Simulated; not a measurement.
# Simulated XPS, UPS and emission spectra of Pm, part 2 of 2

Aim: the valence spectrum of Pm from He I to hard X-rays, and which orbitals make each feature.

DFT, PBEsol, plane-wave PAW, default files, scalar-relativistic.

So far. Step 2 (Self-consistent run, DOS and bands): At the Fermi level the DOS is 18.76 states/eV a cell, and on the broadened curves Pm 4f holds 90 % of the total there.

In doubt: warnings of the run leave room for a lower electronic state, so energies may not be the lowest and differences between runs may mislead; a part-filled 4f shell, where there is one, can sit in one of many states, so energies may not be the lowest and differences between runs may mislead; derivatives with an open 4f shell can jump between states, which bears on forces and vibrations.

### 4. Antiparallel moments (continued)

The electronic bands at the labelled points (eV, zero at the Fermi level; # counts the bands kept):

```
    point  up #13  up #14  up #15  up #17  down #11  down #12  down #14  down #15
        Γ   -0.06   -0.06   -0.03   -0.03     -0.14     -0.14     -0.05      0.19
  halfway   -0.11    0.00    0.00    0.04     -0.30     -0.29     -0.11      0.06
        M   -0.01    0.00    0.08    0.08     -0.34     -0.31     -0.09      0.12
  halfway   -0.06    0.03    0.11    0.18     -0.28     -0.17     -0.01      0.15
        K    0.05    0.20    0.20    0.22     -0.14     -0.14      0.19      0.19
  halfway   -0.12   -0.04    0.02    0.12     -0.28     -0.27     -0.10      0.02
        Γ   -0.06   -0.06   -0.03   -0.03     -0.14     -0.14     -0.05      0.19
  halfway   -0.05   -0.05   -0.04    0.00     -0.14     -0.14     -0.06      0.19
        A   -0.04   -0.04   -0.04    0.04     -0.14     -0.14     -0.08      0.20
  halfway   -0.06   -0.06    0.01    0.05     -0.29     -0.29     -0.09      0.12
        L   -0.15   -0.15    0.08    0.16     -0.32     -0.32     -0.30      0.12
  halfway   -0.05   -0.05    0.10    0.18     -0.33     -0.33     -0.16      0.13
        H    0.20    0.20    0.22    0.23      0.00      0.00      0.02      0.19
  halfway   -0.07   -0.07    0.04    0.18     -0.24     -0.24     -0.09      0.03
        A   -0.04   -0.04   -0.04    0.04     -0.14     -0.14     -0.08      0.20
jump to L   -0.15   -0.15    0.08    0.16     -0.32     -0.32     -0.30      0.12
  halfway   -0.12   -0.09    0.08    0.16     -0.33     -0.32     -0.22      0.12
        M   -0.01    0.00    0.08    0.08     -0.34     -0.31     -0.09      0.12
jump to H    0.20    0.20    0.22    0.23      0.00      0.00      0.02      0.19
  halfway    0.09    0.20    0.20    0.22     -0.10     -0.10      0.11      0.11
        K    0.05    0.20    0.20    0.22     -0.14     -0.14      0.19      0.19
```

Of the projections kept (Pm s, Pm d, Pm f, not projected), the largest for each band there; the rest of the weight can lie on other orbitals:

```
point     up #13     up #14     up #15     up #17   down #11   down #12   down #14   down #15
    Γ  Pm f 0.99  Pm f 0.99  Pm f 1.00  Pm f 0.91  Pm f 1.00  Pm f 1.00  Pm f 1.00  Pm f 0.99
    M  Pm f 0.54  Pm f 0.56  Pm d 0.80  Pm f 1.00  Pm f 0.99  Pm f 1.00  Pm f 0.78  Pm d 0.86
    K  Pm d 0.81  Pm f 0.88  Pm f 0.88  Pm f 0.99  Pm f 0.57  Pm f 0.57  Pm d 0.55  Pm d 0.55
    Γ  Pm f 0.99  Pm f 0.99  Pm f 1.00  Pm f 0.91  Pm f 1.00  Pm f 1.00  Pm f 1.00  Pm f 0.99
    A  Pm f 0.99  Pm f 0.99  Pm f 0.99  Pm f 0.97  Pm f 1.00  Pm f 1.00  Pm f 0.98  Pm f 0.99
    L  Pm f 0.95  Pm f 0.95  Pm f 1.00  Pm f 0.98  Pm f 0.99  Pm f 0.99  Pm f 0.90  Pm f 0.89
```

Side by side:

```
                               quantity  this run  base run  difference
DOS at the Fermi level (states/eV/cell)    28.079    18.756        9.32
```

Of the bands kept, 9 cross the Fermi level on this path, both spins counted.

### 5. With a Hubbard U

This step: DFT, PBEsol+U, plane-wave PAW, default files, scalar-relativistic.

Semilocal functionals spread d and f electrons too much; a Hubbard U localises them.

input.yaml

```yaml
crystal:
  lattice:
    - [3.6761810624, 0.0, 0.0]
    - [-1.8380905312, 3.183666189, 0.0]
    - [0.0, 0.0, 11.79911146]
  atoms:
    - { symbol: Pm, position: [0.6666666667, 0.3333333333, 0.75], spin: 4.0 }
    - { symbol: Pm, position: [0.0, 0.0, 0.5], spin: 4.0 }
    - { symbol: Pm, position: [0.3333333333, 0.6666666667, 0.25], spin: 4.0 }
    - { symbol: Pm, position: [0.0, 0.0, 0.0], spin: 4.0 }
magnetization:
  spin_polarized: true
kpoints:
  mp_grid: { grid: [12, 12, 4] }
  band_path:
    path:
      - [[0.0, 0.0, 0.0], [0.5, 0.0, 0.0], [0.333333, 0.333333, 0.0], [0.0, 0.0, 0.0], [0.0, 0.0, 0.5], [0.5, 0.0, 0.5], [0.333333, 0.333333, 0.5], [0.0, 0.0, 0.5]]
      - [[0.5, 0.0, 0.5], [0.5, 0.0, 0.0]]
      - [[0.333333, 0.333333, 0.5], [0.333333, 0.333333, 0.0]]
    npoints: 10
scf:
  occupations: { method: fermi_dirac, width: 0.05 }
  n_extra_bands: 12
hamiltonian:
  xc: pbesol
  pseudopotentials: { kind: paw }
  hubbard: [{ species: Pm, l: f, u_eff: 6 }]
output:
  forces: true
  stress: true
  dos:
    projected: true
    de: 0.05
    e_range: [-30, 12]
    nscf_kmesh: { grid: [18, 18, 6] }
  fatbands: true
```

The run is started by

```
$ dft run input.yaml --threads 2 --pin off --max-ram 4096MiB --backend cpu --events-out ev --progress --plain --runs-dir out
```

Run time: 12 min. Hardware: 2 threads of Arm Neoverse V2, shared host; peak memory 1.9 GiB.

Residual by cycle:

cycle, log10 residual and a bar from the least value:
```
        1        0.3 ##############################
        2        0.0 ###########################
        3       -1.5 ################
        4       -2.6 #######
        5       -2.6 #######
        6       -3.5
```

The run was cut off at its time limit.

After 6 cycles the residual stands at 3.3e-4.

### 6. Summary of results

- least gap on the mesh and the path: under 0.05 eV or none
- strongest listed peak within 13 eV of the zero, at 1486.7 eV: 0.4 eV binding, mostly Pm 4f
- strongest listed peak within 13 eV of the zero, at 21.2 eV: 0.4 eV binding, mostly Pm 5d
- Pm 4f centre of the filled part: -0.38 eV (4.7 states an atom)
- PBEsol (5.2 min on 2 threads): no clear gap, highest Al Kα peak within 13 eV at 0.4 eV (Pm 4f)
- antiparallel start, ending at a net 0.0 μB (9.8 min on 2 threads): no clear gap, highest Al Kα peak within 13 eV at 0.3 eV (Pm 4f)

Pm is without a gap at the base level, and its valence spectrum changes with photon energy as the shells' cross sections do. At 21.2 eV the valence spectrum has its highest listed peak within 10.8 eV at 0.4 eV (Pm 5d). At 1486.7 eV the valence spectrum has its highest listed peak within 13 eV at 0.4 eV (Pm 4f). The shell named is the one with most of the intensity, cross sections included, not always the one with most states there. At 21.2 eV the area is led by Pm 5d (72 %), at 5414.7 eV by Pm 5p (91 %), a shell that the model's window at 21.2 eV leaves out. These are Kohn–Sham levels; self-energy shifts and satellites are missing. Each run has its own recipe for the spectra (widths, photon energies, in some runs the light), so peak heights and places can differ between runs for that reason too. The state is magnetic, reached from one typed start. The structure comes from a computed Materials Project entry, not from a measurement. Band theory can't give the multiplets or the screened and unscreened peaks that open f shells show in photoemission, so the f part is a rough guide. Spin–orbit coupling is left out, which matters for the heavy atoms here.

[Logs are printed without paths, hosts, clocks, repeated set-up lines and the standing remarks that a program may print on its own settings, such as how far it seeks lower states.]

[Hosts, paths, dates, database ids (printed as entryN), source tags and the programs' standing remarks are cut or masked in the printed files.]

[Maps of the electrostatic potential energy from the program leave out the sawtooth potential of an applied field or a dipole correction, so their vacuum need not be flat; work functions include it.]

[Peak lists hold at most the 14 tallest peaks of each spectrum; further lines can be left out.]
